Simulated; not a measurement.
# The antisite Zn_Ca in CaZnC2O6 (R-3) at charge +1

How does the lattice of CaZnC2O6 (R-3) respond to Zn_Ca at charge +1, and which states lie at the filling edge? The model is a cell of 80 host atoms with 1 Ca taken out and 1 Zn put in.

Program: an electronic-structure code. Level of theory: plane-wave PAW DFT, PBEsol; relaxation and single points of a defect supercell at fixed charge in a uniform background. Results are calculated unless marked as measured.

**1. Starting point**

The cell holds 80 atoms: 7 Ca, 9 Zn, 16 C and 48 O. Cell: a = 11.991 Å, b = 11.991 Å, c = 11.991 Å, α = 47.3°, β = 47.3°, γ = 47.3°. It derives from CaZnC2O6 (space group R-3). Nearest the centre at fractional (0.500, 0.500, 0.500): Zn71 at 0.00 Å, O20 at 2.35 Å, O29 at 2.35 Å, O56 at 2.35 Å, O67 at 2.35 Å, O48 at 2.35 Å, O35 at 2.35 Å, C43 at 3.13 Å. The cell carries charge +1.

Coordinates:

```xyz
80
Lattice="4.8097 2.7769 10.6271 -4.8097 2.7769 10.6271 0.0000 -5.5538 10.6271" Properties=species:S:1:pos:R:3 pbc="T T T"
Ca    0.0000    0.0000    0.0000
Zn    0.0000    0.0000    7.9703
C     0.0000    0.0000   12.0786
C     0.0000    0.0000    3.8620
O     1.6693   -0.3290    6.7419
O    -0.5497    1.6101    6.7419
O    -1.1195   -1.2811    6.7419
O    -1.6693    0.3290    9.1987
O     0.5497   -1.6101    9.1987
O     1.1195    1.2811    9.1987
Ca    0.0000   -2.7769    5.3136
Zn    0.0000   -2.7769   13.2839
C     0.0000   -2.7769   17.3922
C     0.0000   -2.7769    9.1756
O     1.6693   -3.1059   12.0555
O    -0.5497   -1.1668   12.0555
O    -1.1195   -4.0580   12.0555
O    -1.6693   -2.4479   14.5123
O     0.5497   -4.3870   14.5123
O     1.1195   -1.4957   14.5123
Ca   -2.4049    1.3884    5.3136
Zn   -2.4049    1.3884   13.2839
C    -2.4049    1.3884   17.3922
C    -2.4049    1.3884    9.1756
O    -0.7356    1.0595   12.0555
O    -2.9546    2.9986   12.0555
O    -3.5244    0.1073   12.0555
O    -4.0741    1.7174   14.5123
O    -1.8551   -0.2217   14.5123
O    -1.2853    2.6696   14.5123
Ca   -2.4049   -1.3884   10.6271
Zn   -2.4049   -1.3884   18.5974
C    -2.4049   -1.3884   22.7057
C    -2.4049   -1.3884   14.4891
O    -0.7356   -1.7174   17.3690
O    -2.9546    0.2217   17.3690
O    -3.5244   -2.6696   17.3690
O    -4.0741   -1.0595   19.8258
O    -1.8551   -2.9986   19.8258
O    -1.2853   -0.1073   19.8258
Ca    2.4049    1.3884    5.3136
Zn    2.4049    1.3884   13.2839
C     2.4049    1.3884   17.3922
C     2.4049    1.3884    9.1756
O     4.0741    1.0595   12.0555
O     1.8551    2.9986   12.0555
O     1.2853    0.1073   12.0555
O     0.7356    1.7174   14.5123
O     2.9546   -0.2217   14.5123
O     3.5244    2.6696   14.5123
Ca    2.4049   -1.3884   10.6271
Zn    2.4049   -1.3884   18.5974
C     2.4049   -1.3884   22.7057
C     2.4049   -1.3884   14.4891
O     4.0741   -1.7174   17.3690
O     1.8551    0.2217   17.3690
O     1.2853   -2.6696   17.3690
O     0.7356   -1.0595   19.8258
O     2.9546   -2.9986   19.8258
O     3.5244   -0.1073   19.8258
Ca    0.0000    2.7769   10.6271
Zn    0.0000    2.7769   18.5974
C     0.0000    2.7769   22.7057
C     0.0000    2.7769   14.4891
O     1.6693    2.4479   17.3690
O    -0.5497    4.3870   17.3690
O    -1.1195    1.4957   17.3690
O    -1.6693    3.1059   19.8258
O     0.5497    1.1668   19.8258
O     1.1195    4.0580   19.8258
Zn    0.0000    0.0000   15.9407
Zn    0.0000    0.0000   23.9110
C     0.0000    0.0000   28.0193
C     0.0000    0.0000   19.8027
O     1.6693   -0.3290   22.6826
O    -0.5497    1.6101   22.6826
O    -1.1195   -1.2811   22.6826
O    -1.6693    0.3290   25.1394
O     0.5497   -1.6101   25.1394
O     1.1195    1.2811   25.1394
```

Known beforehand: the electronic dielectric constant, (3.38, 3.38, 2.61), and the static one, (10.54, 10.54, 8.61), computed on the host (DFPT, PBEsol).

The cell's shortest repeat is 9.6 Å.

The total moment is held at 1 μB.

**2. Relaxation, PBEsol**

Each atom starts 0.05 Å or so off its site in a random direction: a symmetric start keeps its symmetry, and would miss off-centre moves and Jahn–Teller distortions. Forces are taken at one point at (¼, ¼, ¼). The cell holds 1 electron fewer than the neutral one, with a uniform background that keeps it neutral on the whole. The electron count is odd, so at least one spin is unpaired; this run locks the moment at 1 μB.

A first try with fixed occupations did not converge (135 cycles in all, 4.3 min). This run has a Fermi–Dirac width of 0.01 eV.

Input file qp1_M1.relax_smeared/input.yaml:

```yaml
crystal:
  lattice:
    - [2.40485163, 1.38844172, 5.31355129]
    - [-2.40485163, 1.38844172, 5.31355129]
    - [0.0, -2.77688349, 5.31355127]
  atoms:
    - { symbol: Ca, position: [0.0, 0.0, 0.0] }
    - { symbol: Zn, position: [0.5, 0.5, 0.5] }
    - { symbol: C, position: [0.75772416, 0.75772416, 0.75772416] }
    - { symbol: C, position: [0.24227584, 0.24227584, 0.24227584] }
    - { symbol: O, position: [0.73051136, 0.03638481, 0.50192049] }
    - { symbol: O, position: [0.50192049, 0.73051136, 0.03638481] }
    - { symbol: O, position: [0.03638481, 0.50192049, 0.73051136] }
    - { symbol: O, position: [0.26948864, 0.96361519, 0.49807951] }
    - { symbol: O, position: [0.49807951, 0.26948864, 0.96361519] }
    - { symbol: O, position: [0.96361519, 0.49807951, 0.26948864] }
  supercell: [2, 2, 2]
  defects: [{ substitution: { at: 70, symbol: Zn } }]
total_charge: 1
basis:
  ecutwfc: 420
  xc_grid: 2
hamiltonian:
  xc: pbesol
kpoints:
  mp_grid: { grid: [1, 1, 1], shift: [0.25, 0.25, 0.25] }
magnetization:
  spin_polarized: true
  initial_magnetization: 1
  spin_locking: { lock_magnetization: hard }
scf:
  occupations: { method: fermi_dirac, width: 0.01 }
  max_iter: 100
output:
  forces: true
  charged_corrections: { epsilon: [3.38, 3.38, 2.61], static_epsilon: [10.54, 10.54, 8.61] }
relax:
  f_tol: 0.02
  max_steps: 80
  random_displacement: { amplitude: 0.05, seed: 31 }
checkpoint:
  write: "../qp1_M1.relax_smeared.run"
  compress: false
  write_wavefunctions: true
  write_every: 100000
```

Command:

```bash
dft run input.yaml --threads 4 --pin off --max-ram 7536MiB --backend cpu --events-out ev --progress --plain --runs-dir out
```

Numbers of over 12 decimals in the logs are rounded to 6 here.

What it wrote:

```text
[... repeated set-up lines and file paths are left out, and long positions are rounded to six places ...]
Engine: dft, aarch64-unknown-linux-gnu
Pseudopotentials: kind: paw
Pseudopotential: Ca, paw, valence charge 10, recommended cutoff 420 eV (normal), Ca.paw
Pseudopotential: Zn, paw, valence charge 12, recommended cutoff 420 eV (normal), Zn.paw
Pseudopotential: C, paw, valence charge 4, recommended cutoff 420 eV (normal), C.paw
Pseudopotential: O, paw, valence charge 6, recommended cutoff 420 eV (normal), O.paw
Functional definition: PBEsol
  exchange = pbesol_x
  correlation = pbesol_c
Crystal: 80 atoms, lattice volume = 851.613 Å³
Basis set: ecut = 420 eV, 16631 PW (Γ), exchange–correlation on 162×162×162 points (8 copies of the dense FFT grid, shifted against one another)
Bands: 345, of which v1, the nominal top of the filled ones, is band 265 counted from 1 (264 counted from 0)
Symmetry: 1 space group operations
k-points: 1
Non-local potential: Ca, projectors of the file, l = 0: 3, l = 1: 2, l = 2: 2
Non-local potential: Zn, projectors of the file, l = 0: 2, l = 1: 2, l = 2: 3, l = 3: 1
Non-local potential: C, projectors of the file, l = 0: 2, l = 1: 2, l = 2: 1
Non-local potential: O, projectors of the file, l = 0: 2, l = 1: 2, l = 2: 1
PAW form: soft (Blöchl's): semilocal exchange-correlation on the pseudo side does not see the compensation charge
PAW frozen core: Ca, regenerated for the run's functional, and the local potential with it (the file was generated under x = pbe(κ = 0.804, μ = 0.219515), c = pbe(β = 0.066725))
PAW frozen core: Zn, regenerated for the run's functional, and the local potential with it (the file was generated under x = pbe(κ = 0.804, μ = 0.219515), c = pbe(β = 0.066725))
PAW frozen core: C, regenerated for the run's functional, and the local potential with it (the file was generated under x = pbe(κ = 0.804, μ = 0.219515), c = pbe(β = 0.066725))
PAW frozen core: O, regenerated for the run's functional, and the local potential with it (the file was generated under x = pbe(κ = 0.804, μ = 0.219515), c = pbe(β = 0.066725))
PAW one-centre angular grid: Ca, 110 points (default); XC on 64 Gauss nodes
PAW one-centre angular grid: Zn, 590 points (default); XC on 64 Gauss nodes
PAW one-centre angular grid: C, 110 points (default); XC on 64 Gauss nodes
PAW one-centre angular grid: O, 110 points (default); XC on 64 Gauss nodes
Initial density: superposition of atomic densities (chi_scale 0.1, normalization cell, long waves kept (reshape's long-wave potential 0.11 eV rms))
Starting moments: Σ|m| = 1 μB on 80 of 80 sites
Initial wavefunctions: pseudopotential atomic-orbital guess
Functional: x = pbesol(κ = 0.804, μ = 0.123457), c = pbesol(β = 0.046)
SCF iter   1: F=—  HF=-73027.043727 eV  |F-HF|=—  |Δ(HF+E_count)|=         —  Δρ=6.32e-2 (↑6.16e-2 ↓6.32e-2)  dr2=1.32e2  dr2_m=3.82e-1  M=1.000 μB ∫|m|=1.048 μB  β_m=0.30  ethr=3.10e-3  ⟨swp⟩=8.0  Hψ=3236  notcnv=0  defer=70
preconditioner: auto → Resta (q_TF=auto, 2.520 Å⁻¹)  ε∞=4.6  [insulator: Δε(μ)=0.194 eV  Ē_g=15.300 eV  σ=0.010 eV  W_gap=1.00  n_scr=218 (ndim 8)  ℏωp=28.9 eV  f_vac=0.000  D(μ)=0.01/eV (n_scr^D=0)  ε∞_Penn≈4.6]
spin=Collinear: Resta preconditioning applied to the charge; magnetization (m = ρ↑ − ρ↓) channel mixes plain (no charge-response kernel on spin).
SCF iter   2: F=—  HF=-72998.005999 eV  |F-HF|=—  |Δ(HF+E_count)|=    2.90e1  Δρ=3.94e-2 (↑3.72e-2 ↓3.94e-2)  dr2=5.28e1  dr2_m=3.23e-1  M=1.000 μB ∫|m|=1.074 μB  β_m=0.48  ethr=3.10e-3  ⟨swp⟩=3.0  Hψ=1324  notcnv=0  defer=152
SCF iter   3: F=—  HF=-72983.700417 eV  |F-HF|=—  |Δ(HF+E_count)|=    1.43e1  Δρ=3.00e-2 (↑1.66e-2 ↓3.00e-2)  dr2=1.84e1  dr2_m=6.89e-1  M=1.000 μB ∫|m|=1.163 μB  β_m=0.45  ethr=3.10e-3  ⟨swp⟩=3.0  Hψ=1340  notcnv=0  defer=152
SCF iter   4: F=—  HF=-72980.323964 eV  |F-HF|=—  |Δ(HF+E_count)|=    3.38e0  Δρ=1.37e-2 (↑7.15e-3 ↓1.37e-2)  dr2=3.79e0  dr2_m=2.38e-1  M=1.000 μB ∫|m|=1.165 μB  β_m=0.55  ethr=3.10e-3  ⟨swp⟩=2.0  Hψ=1215  notcnv=0  defer=152
SCF iter   5: F=—  HF=-72979.862705 eV  |F-HF|=—  |Δ(HF+E_count)|=   4.61e-1  Δρ=1.13e-2 (↑5.16e-3 ↓1.13e-2)  dr2=2.27e0  dr2_m=1.91e-1  M=1.000 μB ∫|m|=1.167 μB  β_m=0.58  ethr=7.16e-4  ⟨swp⟩=4.0  Hψ=1486  notcnv=0  defer=152
SCF iter   6: F=—  HF=-72979.735983 eV  |F-HF|=—  |Δ(HF+E_count)|=   1.27e-1  Δρ=7.61e-3 (↑2.63e-3 ↓7.61e-3)  dr2=8.32e-1  dr2_m=9.40e-2  M=1.000 μB ∫|m|=1.168 μB  β_m=0.58  ethr=4.30e-4  ⟨swp⟩=5.0  Hψ=970  notcnv=0  defer=152
SCF iter   7: F=—  HF=-72979.703441 eV  |F-HF|=—  |Δ(HF+E_count)|=   3.25e-2  Δρ=6.31e-3 (↑2.13e-3 ↓6.31e-3)  dr2=6.24e-1  dr2_m=5.51e-2  M=1.000 μB ∫|m|=1.157 μB  β_m=0.51  ethr=1.57e-4  ⟨swp⟩=3.5  Hψ=1306  notcnv=0  defer=152
SCF iter   8: F=—  HF=-72979.675998 eV  |F-HF|=—  |Δ(HF+E_count)|=   2.74e-2  Δρ=3.98e-3 (↑1.04e-3 ↓3.98e-3)  dr2=2.19e-1  dr2_m=2.61e-2  M=1.000 μB ∫|m|=1.146 μB  β_m=0.47  ethr=1.18e-4  ⟨swp⟩=5.0  Hψ=812  notcnv=0  defer=152
SCF iter   9: F=—  HF=-72979.662069 eV  |F-HF|=—  |Δ(HF+E_count)|=   1.39e-2  Δρ=2.53e-3 (↑6.45e-4 ↓2.53e-3)  dr2=1.27e-1  dr2_m=1.21e-2  M=1.000 μB ∫|m|=1.137 μB  β_m=0.50  ethr=4.14e-5  ⟨swp⟩=4.0  Hψ=723  notcnv=0  defer=152
SCF iter  10: F=—  HF=-72979.664389 eV  |F-HF|=—  |Δ(HF+E_count)|=   2.32e-3  Δρ=2.52e-3 (↑4.51e-4 ↓2.52e-3)  dr2=9.87e-2  dr2_m=1.11e-2  M=1.000 μB ∫|m|=1.140 μB  β_m=0.46  ethr=2.39e-5  ⟨swp⟩=5.5  Hψ=813  notcnv=0  defer=152
SCF iter  11: F=—  HF=-72979.660442 eV  |F-HF|=—  |Δ(HF+E_count)|=   3.95e-3  Δρ=1.10e-3 (↑2.83e-4 ↓1.10e-3)  dr2=2.11e-2  dr2_m=2.15e-3  M=1.000 μB ∫|m|=1.134 μB  β_m=0.48  ethr=1.87e-5  ⟨swp⟩=2.0  Hψ=672  notcnv=0  defer=152
SCF iter  12: F=—  HF=-72979.660605 eV  |F-HF|=—  |Δ(HF+E_count)|=   1.63e-4  Δρ=8.55e-4 (↑1.45e-4 ↓8.55e-4)  dr2=1.28e-2  dr2_m=1.36e-3  M=1.000 μB ∫|m|=1.132 μB  β_m=0.51  ethr=4.00e-6  ⟨swp⟩=1.0  Hψ=538  notcnv=0  defer=152
SCF iter  13: F=—  HF=-72979.660461 eV  |F-HF|=—  |Δ(HF+E_count)|=   1.44e-4  Δρ=3.01e-4 (↑1.04e-4 ↓3.01e-4)  dr2=1.18e-3  dr2_m=1.28e-4  M=1.000 μB ∫|m|=1.132 μB  β_m=0.47  ethr=2.42e-6  ⟨swp⟩=1.5  Hψ=577  notcnv=0  defer=152
SCF iter  14: F=—  HF=-72979.661388 eV  |F-HF|=—  |Δ(HF+E_count)|=   9.27e-4  Δρ=2.34e-4 (↑4.80e-5 ↓2.34e-4)  dr2=8.27e-4  dr2_m=9.73e-5  M=1.000 μB ∫|m|=1.132 μB  β_m=0.46  ethr=2.24e-7  ⟨swp⟩=2.0  Hψ=1132  notcnv=0  defer=152
SCF iter  15: F=—  HF=-72979.661393 eV  |F-HF|=—  |Δ(HF+E_count)|=   4.73e-6  Δρ=6.51e-5 (↑2.65e-5 ↓6.51e-5)  dr2=6.17e-5  dr2_m=6.47e-6  M=1.000 μB ∫|m|=1.132 μB  β_m=0.45  ethr=1.56e-7  ⟨swp⟩=1.0  Hψ=538  notcnv=0  defer=152
[...]
SCF iter   3: F=—  HF=-72982.684913 eV  |F-HF|=—  |Δ(HF+E_count)|=   4.84e-4  Δρ=5.72e-4 (↑3.38e-4 ↓5.72e-4)  dr2=4.13e-3  dr2_m=3.92e-4  M=1.000 μB ∫|m|=1.126 μB  β_m=0.34  ethr=9.27e-7  ⟨swp⟩=2.0  Hψ=794  notcnv=0  defer=152
SCF iter   4: F=—  HF=-72982.684401 eV  |F-HF|=—  |Δ(HF+E_count)|=   5.12e-4  Δρ=1.19e-4 (↑8.55e-5 ↓1.19e-4)  dr2=2.04e-4  dr2_m=1.14e-5  M=1.000 μB ∫|m|=1.126 μB  β_m=0.37  ethr=7.81e-7  ⟨swp⟩=2.0  Hψ=770  notcnv=0  defer=152
SCF iter   5: F=—  HF=-72982.684434 eV  |F-HF|=—  |Δ(HF+E_count)|=   3.31e-5  Δρ=9.35e-5 (↑3.88e-5 ↓9.35e-5)  dr2=1.33e-4  dr2_m=1.22e-5  M=1.000 μB ∫|m|=1.126 μB  β_m=0.38  ethr=3.85e-8  ⟨swp⟩=2.0  Hψ=895  notcnv=0  defer=152
SCF iter   6: F=—  HF=-72982.684437 eV  |F-HF|=—  |Δ(HF+E_count)|=   3.03e-6  Δρ=6.21e-5 (↑2.70e-5 ↓6.21e-5)  dr2=6.11e-5  dr2_m=4.93e-6  M=1.000 μB ∫|m|=1.126 μB  β_m=0.40  ethr=2.51e-8  ⟨swp⟩=1.0  Hψ=538  notcnv=0  defer=152
SCF iter   7: F=—  HF=-72982.685331 eV  |F-HF|=—  |Δ(HF+E_count)|=   8.94e-4  Δρ=3.33e-5 (↑1.54e-5 ↓3.33e-5)  dr2=1.84e-5  dr2_m=1.38e-6  M=1.000 μB ∫|m|=1.126 μB  β_m=0.39  ethr=1.16e-8  ⟨swp⟩=1.5  Hψ=565  notcnv=0  defer=152
SCF iter   8: F=—  HF=-72982.685331 eV  |F-HF|=—  |Δ(HF+E_count)|=   2.64e-7  Δρ=2.12e-5 (↑6.44e-6 ↓2.12e-5)  dr2=8.73e-6  dr2_m=6.68e-7  M=1.000 μB ∫|m|=1.126 μB  β_m=0.33  ethr=3.48e-9  ⟨swp⟩=2.5  Hψ=921  notcnv=0  defer=152
SCF iter   9: F=—  HF=-72982.685331 eV  |F-HF|=—  |Δ(HF+E_count)|=   3.19e-7  Δρ=5.47e-6 (↑4.63e-6 ↓5.47e-6)  dr2=9.18e-7  dr2_m=2.47e-8  M=1.000 μB ∫|m|=1.126 μB  β_m=0.47  ethr=1.65e-9  ⟨swp⟩=1.0  Hψ=538  notcnv=0  defer=152
SCF iter  10: F=—  HF=-72982.685331 eV  |F-HF|=—  |Δ(HF+E_count)|=   2.75e-7  Δρ=4.05e-6 (↑2.83e-6 ↓4.05e-6)  dr2=3.47e-7  dr2_m=1.33e-8  M=1.000 μB ∫|m|=1.126 μB  β_m=0.52  ethr=1.74e-10  ⟨swp⟩=2.0  Hψ=953  notcnv=0  defer=152
SCF iter  11: F=—  HF=-72982.685331 eV  |F-HF|=—  |Δ(HF+E_count)|=   1.58e-7  Δρ=5.12e-6 (↑1.45e-6 ↓5.12e-6)  dr2=3.52e-7  dr2_m=3.86e-8  M=1.000 μB ∫|m|=1.126 μB  β_m=0.44  ethr=6.55e-11  ⟨swp⟩=2.0  Hψ=982  notcnv=0  defer=152
SCF iter  12: F=—  HF=-72982.685331 eV  |F-HF|=—  |Δ(HF+E_count)|=   1.73e-8  Δρ=3.88e-6 (↑8.18e-7 ↓3.88e-6)  dr2=1.88e-7  dr2_m=2.42e-8  M=1.000 μB ∫|m|=1.126 μB  β_m=0.36  ethr=6.55e-11  ⟨swp⟩=3.0  Hψ=938  notcnv=0  defer=152
SCF iter  13: F=-72982.685331 eV  HF=-72982.685331 eV  |F-HF|=3.14e-9  |Δ(HF+E_count)|=   4.80e-9  Δρ=9.99e-7 (↑5.10e-7 ↓9.99e-7)  dr2=1.84e-8  dr2_m=1.35e-9  M=1.000 μB ∫|m|=1.126 μB  ethr=1.89e-11  ⟨swp⟩=2.0  Hψ=1363  notcnv=0
SCF 5 converged in 13 iterations: F = -72982.685331 eV  dr2 = 1.84e-8
relax step   5: F+E_penalty+E_count = -72982.68533125 eV  Δ(F+E_penalty+E_count) = -1.716e-3 eV  max|allowed force component| = 6.056e-3 eV/Å  Δτ_max = 0.0138 Å  (13 SCF iters, accepted)
NSCF: frozen V_eff on 1 k-points
the band table was solved once a step of the walk had ended and its energy, with any forces and stress, was formed, with the checks that follow a solve (2656 applications of the Hamiltonian). They found nothing against the state; [...]
SCF converged after 13 iterations
Stability checked in part: among states of this total moment the steps that led to this state did not find it unstable. No probe was made; neither looks for a lower state of another moment (fixed_total_moment; see scf.lower_state_search)
Magnetization: 1.0000 μB (265.0000 up, 264.0000 down)
Absolute magnetization: 1.1279 μB (∫|ρ↑−ρ↓|, with the PAW one-centre terms)
Spin contamination: 0.0003 ħ² per cell (⟨S²⟩ above its minimum at these occupations)
Per-site moments (μB) at R_I (Å): [(-0.000193571, 0.971647), (0.00982419, 0.866791), (-0.00064364, 0.532039), [... 77 left out ...]
Free energy (F): -72982.685331 eV
Harris-Foulkes:  -72982.685331 eV  (|F-HF|=3.14e-9)
Internal energy: -72982.666361 eV  (E = F + TS)
E sigma→0 (E₀):  -72982.675846 eV
Entropy (-TS):   -0.018970 eV (-0.237 meV/atom)
Fermi energy:    5.476725 (↑ 7.478144, ↓ 5.476725) eV
--- Per-component energies (eV) ---
  E_band       = -1860.536153
  E_kinetic    = 12961.472695
  E_local      = -41088.302357  (includes V_loc(G=0)·N_el)
  E_nonlocal   = 8822.311577
  E_hartree    = 15224.107941
  E_xc         = -6376.179244
  E_vxc        = -7028.761940  (∫ρ·V_xc dr)
  E_paw        = -30898.687153  (= ΣΔE_a)
  E_vpaw       = -5975.587405  (= ΣTr[D̂ρ^β])
  E_aug_tail   = 0.115299  (compensation charges beyond the density's cutoff)
  E_ewald      = -31637.544301
  E_core_change = 10.039182  (= ΣΔE_core)
  E_smearing   = -0.018970  (= −TS)
  E_closure    = -0.000000  (closes the sum)
  E_deformation_potential = 13.932973  (in the stress; not in F)
  Σ components = -72982.685331   (vs F -72982.685331, Δ=0.00e0)
--- Forces (eV/Å), atoms counted from 1 ---
  atom   1  Ca    -0.00123308     0.00037313     0.00101367
  atom   2  Zn     0.00030894    -0.00040685    -0.00561165
  [... 17 atoms left out ...]
  atom  20  O     -0.00011857    -0.00053602     0.00256288
  [... 8 atoms left out ...]
  atom  29  O     -0.00134315     0.00052323     0.00371965
  [... 4 atoms left out ...]
  atom  34  C      0.00377351     0.00314351    -0.00137064
  atom  35  O      0.00018411    -0.00138472    -0.00173800
  [... 12 atoms left out ...]
  atom  48  O     -0.00174638     0.00124011     0.00114563
  [... 5 atoms left out ...]
  atom  54  C     -0.00415329     0.00243019    -0.00026471
  [... 1 atom left out ...]
  atom  56  O      0.00142918    -0.00058377    -0.00412569
  [... 7 atoms left out ...]
  atom  64  C      0.00288794    -0.00577198    -0.00098826
  [... 2 atoms left out ...]
  atom  67  O     -0.00107371     0.00122168    -0.00269221
  [... 3 atoms left out ...]
  atom  71  Zn     0.00089634    -0.00020968     0.00020866
  [... 9 atoms left out ...]
  max |Σ_I F_I| component: 4.79e-5 eV/Å
--- Charged-cell corrections in eV (Makov–Payne, q = +1.000 e, ε = [10.540, 10.540, 8.610]) ---
  F (periodic)     = -72982.685331  (uncorrected; the corrections below are reported, never added to it)
  E_corr1          = +0.214984  (monopole, q²α_M/2ε̄L, of the cell on which ε is isotropic)
  F Makov-Payne    = -72982.470348  (F + E_corr1; no measured alignment; for a localised charge, not one spread in a band: unchecked)
  no potential alignment in this run, which stands beside a crystal: run the host's input off dft write-host-input, and read the two finished runs by dft place-levels (neither reads a slab, a wire or a sheet, whose cell leaves a vacuum)
--- Band table (eV) ---
  k-point 0 ↑: bands = ["-32.5066", "-32.5058", "-32.5057", "-32.3544", [... 337 left out ...] "15.8178", "15.8971", "15.9957", "15.9960"]
  k-point 0 ↓: bands = ["-32.5067", "-32.5059", "-32.5058", "-32.3545", [... 337 left out ...] "15.8284", "15.9053", "16.0027", "16.0030"]
--- Relaxed structure (5 steps of the walk, 5 accepted, 0 SCFs on fresh bases) ---
  F+E_penalty+E_count = -72982.68533125 eV   max|allowed force component| = 6.056e-3 eV/Å
  atoms:
    - { symbol: Ca, position: [0.000410, -0.000687, 0.000442] }
    - { symbol: Zn, position: [0.249184, 0.248187, 0.249146] }
    [... 17 atoms left out ...]
    - { symbol: O, position: [0.489091, 0.261995, 0.628913] }
    [... 8 atoms left out ...]
    - { symbol: O, position: [0.262946, 0.627801, 0.489182] }
    [... 4 atoms left out ...]
    - { symbol: C, position: [0.130227, 0.615052, 0.624505] }
    - { symbol: O, position: [0.371891, 0.510611, 0.737771] }
    [... 12 atoms left out ...]
    - { symbol: O, position: [0.628903, 0.488182, 0.263002] }
    [... 5 atoms left out ...]
    - { symbol: C, position: [0.624391, 0.129284, 0.616122] }
    [... 1 atom left out ...]
    - { symbol: O, position: [0.737851, 0.370939, 0.511626] }
    [... 7 atoms left out ...]
    - { symbol: C, position: [0.616068, 0.623484, 0.130282] }
    [... 2 atoms left out ...]
    - { symbol: O, position: [0.511556, 0.736810, 0.371940] }
    [... 3 atoms left out ...]
    - { symbol: Zn, position: [0.500347, 0.499429, 0.500388] }
    [... 9 atoms left out ...]
```

Wall time 3.5 min (4 threads of Arm Neoverse V2, shared host); peak memory 3.5 GiB.

Relaxation path:

```
step  energy less that of the first step (eV)  largest force component (eV/Å)
   1                                   0.0000                          5.6900
   2                                  -1.5072                          2.7832
   3                                  -3.0013                          0.1298
   4                                  -3.0222                          0.0318
   5                                  -3.0239                          0.0061
```

The atoms that moved most (Å, from the sites as typed, ahead of the random displacement, the mean shift of all atoms taken out):

```
atom      dx      dy      dz  length
 O35   0.064   0.074  -0.152   0.181
 O48  -0.063  -0.073   0.152   0.180
 O67   0.031  -0.092  -0.152   0.180
 O20  -0.032   0.092   0.151   0.180
 O29   0.096  -0.019   0.151   0.179
 O56  -0.095   0.019  -0.151   0.179
 C13   0.041   0.056  -0.066   0.096
 C64  -0.040  -0.055   0.066   0.095
```

The largest force component ends at 0.0061 eV/Å, within the tolerance of 0.02 eV/Å. The energy fell by 3.02 eV, counted from the randomly displaced start.

Neighbours of Zn71 at the end:

```
atom  distance (Å)
 O35         2.187
 O48         2.187
 O67         2.187
 O29         2.188
 O20         2.188
 O56         2.189
 C64         3.054
 C13         3.054
 C23         3.054
 C34         3.054
 C54         3.054
 C43         3.055
```

[end of part 1 of 2]

[Logs are printed without paths, hosts, clocks, repeated set-up lines and the standing remarks that a program may print on its own settings, such as how far it seeks lower states.]

[Hosts, paths, dates, database ids (printed as entryN), source tags and the programs' standing remarks are cut or masked in the printed files.]

[A defect's name tells the site on which it was built; relaxed atoms can leave that site.]

[For some hosts the program warned that the k-mesh of the response run may be too coarse for force constants and the static dielectric constant; such warnings are not shown here.]
